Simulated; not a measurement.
# Ionic part of the static dielectric constant of cubic KZnF₃ from formal and from Born charges

KZnF₃ is a cubic perovskite fluoride that serves as a host crystal for transition-metal ions. A trivalent dopant on the divalent zinc site is a charged defect, and the static dielectric constant tells how strongly the crystal screens it. Part of that screening comes from the ions, which shift in the field. We ask how large this part is if the ions carry their formal charges, and how large if they carry their Born effective charges. In a cubic crystal the answer is the same for every field direction.

## From a shifted ion to a dielectric constant

Let atom $\kappa$, of mass $M_\kappa$, move by $u_\kappa$ along the field. To first order the dipole moment of the cell changes by $Z^*_\kappa e\,u_\kappa$, which defines the Born charge $Z^*_\kappa$ when the macroscopic field is held at zero. A point ion that moves rigidly has $Z^*$ equal to its static charge. The two differ when charge flows along a bond as it stretches, or when the electron clouds deform.

In the harmonic approximation the motion separates into normal modes $j$ with unit eigenvectors $e_{\kappa j}$ and amplitudes $Q_j$, so that $u_\kappa=e_{\kappa j}Q_j/\sqrt{M_\kappa}$. The dipole of a mode is then $e\,p_jQ_j$, with the mode charge

$$p_j=\sum_\kappa \frac{Z^*_\kappa e_{\kappa j}}{\sqrt{M_\kappa}} .$$

In a static field $E$ the energy of the mode is $\tfrac12\omega_j^2Q_j^2-e\,p_jQ_jE$. Its minimum lies at $Q_j=e\,p_jE/\omega_j^2$. Because $E$ is the macroscopic field, $\omega_j$ is the transverse frequency. Dividing the dipole by the cell volume $\Omega$ and by $\varepsilon_0E$, and summing over the modes, gives

$$\Delta\varepsilon=\frac{e^2}{\varepsilon_0\Omega}\sum_j\frac{p_j^2}{\omega_j^2}.$$

The cell shape is held fixed here. That costs nothing at this order, since a crystal with an inversion centre has no piezoelectric strain.

## The crystal and its modes

| quantity | symbol | value | unit | origin |
| --- | --- | --- | --- | --- |
| volume of the primitive cell | $\Omega$ | 66.312 | Å³ | computed [1] |
| electronic dielectric constant along this axis | $\varepsilon_\infty$ | 2.265 | – | computed [1] |
| transverse frequency of polar mode 1 | $\omega_1$ | 131.7 | cm⁻¹ | computed [1] |
| transverse frequency of polar mode 2 | $\omega_2$ | 190.4 | cm⁻¹ | computed [1] |
| transverse frequency of polar mode 3 | $\omega_3$ | 426.8 | cm⁻¹ | computed [1] |

[1] Computed: unnamed code, DFT r2SCAN, scalar-relativistic, plane waves, PAW; PAW set soft_1.

Constants: $e$ = 1.6022×10⁻¹⁹ C; $u$ = 1.6605×10⁻²⁷ kg; $e^2/4\pi\varepsilon_0$ = 14.4 eV Å; $c$ = 2.9979×10⁸ m/s.

Five atoms give five modes along an axis. One is the rigid translation, which makes no dipole because the charges sum to zero. In another, two fluorines move oppositely and their dipoles cancel. Three polar modes remain.

Atoms of the cell: mass (tabulated), formal charge (formal valence), Born charge along the axis, and the component along the axis of each mode's unit eigenvector of the mass-weighted matrix (computed: unnamed code, DFT r2SCAN, scalar-relativistic, plane waves, PAW; PAW set soft_1):

| atom | mass (u) | formal charge | Born charge | e, mode 1 | e, mode 2 | e, mode 3 |
| --- | --- | --- | --- | --- | --- | --- |
| K | 39.10 | 1 | 1.184 | 0.871 | −0.009 | 0.000 |
| Zn | 65.38 | 2 | 2.300 | −0.353 | 0.613 | 0.307 |
| F | 19.00 | −1 | −0.901 | −0.200 | −0.559 | 0.174 |
| F | 19.00 | −1 | −1.681 | −0.194 | −0.007 | −0.919 |
| F | 19.00 | −1 | −0.901 | −0.200 | −0.559 | 0.174 |

The second fluorine in the table lies on the Zn–F line parallel to the field; call it F∥. The other two, F⊥, move at right angles to their Zn–F bonds. In mode 1 potassium moves against the rest, in mode 2 zinc moves against F⊥, and in mode 3 F∥ moves against zinc, which stretches the bond.

The frequencies, eigenvectors and Born charges come from one linear-response calculation.

The runs behind the computed values (settings):

| task | program | k mesh | cutoff | occupations | volume an atom (Å³) | gap on the mesh (eV) |
| --- | --- | --- | --- | --- | --- | --- |
| phonons by linear response | unnamed code | 6×6×6 | 500 eV | fixed | 13.262 | 4.63 |

## The conversion factor

With $p$ in $e/\sqrt{\mathrm u}$, $\Omega$ in Å³ and $\omega$ from here on as a wavenumber in cm⁻¹, the constants combine into

$$K=\frac{e^2}{\varepsilon_0\,\mathrm u\,\text{Å}^3(2\pi c)^2}
=\frac{4\pi\times14.4\times1.6022\times10^{-19}}{1.6605\times10^{-27}\times10^{-20}\times(2\pi\times2.9979\times10^{10})^2}
=4.921\times10^{7}\ \mathrm{cm^{-2}\,\text{Å}^3\,u}/e^2 .$$

The factor $1.6022\times10^{-19}$ turns eV into J, $10^{-20}$ turns Å² into m², and $c$ is in cm/s. Division by the volume gives

$$\frac K\Omega=\frac{4.921\times10^{7}}{66.312}=7.421\times10^{5}\ \mathrm{cm^{-2}\,u}/e^2 .$$

## Formal charges

The mode charges, in $e/\sqrt{\mathrm u}$, are

$$p_1^{\rm f}=\frac{0.871}{\sqrt{39.10}}-\frac{2\times0.353}{\sqrt{65.38}}+\frac{0.200+0.194+0.200}{\sqrt{19.00}}=0.188,$$

$$p_2^{\rm f}=-\frac{0.009}{\sqrt{39.10}}+\frac{2\times0.613}{\sqrt{65.38}}+\frac{0.559+0.007+0.559}{\sqrt{19.00}}=0.408,$$

$$p_3^{\rm f}=\frac{2\times0.307}{\sqrt{65.38}}+\frac{0.919-2\times0.174}{\sqrt{19.00}}=0.207.$$

The ionic part follows:

$$\Delta\varepsilon^{\rm f}=7.421\times10^{5}\left(\frac{0.188^2}{131.7^2}+\frac{0.408^2}{190.4^2}+\frac{0.207^2}{426.8^2}\right)$$

$$=7.421\times10^{5}\,(2.038+4.592+0.2352)\times10^{-6}=5.09 .$$

The units of the bracket, $e^2\,\mathrm{cm^2/u}$, cancel those of $K/\Omega$.

## Born charges

Only the charges change:

$$p_1^{\rm b}=\frac{1.184\times0.871}{\sqrt{39.10}}-\frac{2.300\times0.353}{\sqrt{65.38}}+\frac{2\times0.901\times0.200+1.681\times0.194}{\sqrt{19.00}}=0.222,$$

$$p_2^{\rm b}=-\frac{1.184\times0.009}{\sqrt{39.10}}+\frac{2.300\times0.613}{\sqrt{65.38}}+\frac{2\times0.901\times0.559+1.681\times0.007}{\sqrt{19.00}}=0.406,$$

$$p_3^{\rm b}=\frac{2.300\times0.307}{\sqrt{65.38}}+\frac{1.681\times0.919-2\times0.901\times0.174}{\sqrt{19.00}}=0.370 .$$

This gives

$$\Delta\varepsilon^{\rm b}=7.421\times10^{5}\left(\frac{0.222^2}{131.7^2}+\frac{0.406^2}{190.4^2}+\frac{0.370^2}{426.8^2}\right)$$

$$=7.421\times10^{5}\,(2.841+4.547+0.7515)\times10^{-6}=6.04 .$$

With the electronic part added, the computed static dielectric constant is

$$\varepsilon_s=\varepsilon_\infty+\Delta\varepsilon^{\rm b}=2.265+6.04\approx8.3 .$$

## What the charges change

| quantity | by hand | reference | unit | hand value less reference |
| --- | --- | --- | --- | --- |
| ionic part with formal charges, against the relaxed-ion response of the full calculation | 5.09 | 6.04 (a) | – | −0.950 (−15.7 %) |
| ionic part with Born charges, against the same | 6.04 | 6.04 (a) | – | 0 (+0.0 %) |

(a) Full calculation, as in [1].

The reference is the relaxed-ion response of the full density-functional calculation, not a measurement. It sums the same expression with the same Born charges, so the agreement of the second line checks only the hand working. The first line is the informative one: formal charges give an ionic part that is too small by 0.95, about a sixth. Since frequencies and eigenvectors are shared, this miss is shown to come from the charges alone.

The miss would be larger but for a cancellation in mode 2, the largest term in both sums. There the zinc charge exceeds its formal value while that of F⊥ falls below it, and the mode charge hardly moves. The deficit comes from the other two modes, roughly three fifths from mode 1 and two fifths from mode 3. In the bond-stretching mode 3 the formal charges give less than a third of the Born-charge term, but the high frequency keeps that term small.

The fluorine charges also show why no better choice of static charge would repair the point-ion picture. The same ion responds with −1.681 along its bond and −0.901 across it, whereas a rigid point ion has one charge for all directions. Charge transfer along a partly covalent Zn–F bond is the likely reason.

## How far to trust the result

For this fluoride, formal charges serve for an estimate of the total ionic part, but not for the strength of every mode: they suit mode 2 and fail for mode 3. Even this estimate is not a pure point-ion model: the computed frequencies already contain the forces between the true dipoles. In perovskite oxides with strongly anomalous charges, formal charges can fail badly.

Against a real crystal, the frequencies matter as much as the charges. Since $\Delta\varepsilon$ varies as $\omega^{-2}$, an error of 5 % in all three frequencies, a plausible size for such a calculation, moves $\Delta\varepsilon^{\rm b}$ by about 10 % the other way, or 0.6. Modes 1 and 2 account for nearly all of this. The harmonic formula itself fails when a polar mode becomes so soft that its restoring force is no longer linear.

## The next calculation

The next step is anharmonic lattice dynamics at the working temperature, in place of the static lattice. Among the effects that then enter, two have opposite signs. Thermal expansion weakens the short-range repulsion that holds the ions in place, which lowers the polar frequencies and raises $\Delta\varepsilon$. At fixed volume, the quartic part of the potential usually stiffens the soft polar modes and lowers $\Delta\varepsilon$.

Wall times in the study that this comes from, which may hold more runs than are used here (r2SCAN, KZnF3, 5 atoms, k-mesh 6×6×6, cutoff 500 eV), all on 4 threads of Intel Xeon at 2.50GHz (Skylake/Cascade Lake), shared host:

| run | wall time |
| --- | --- |
| cell relaxation | 48 s |
| DFPT phonons | 4.7 min |

[Starting structures of one or more of these runs were taken from the Crystallography Open Database.]
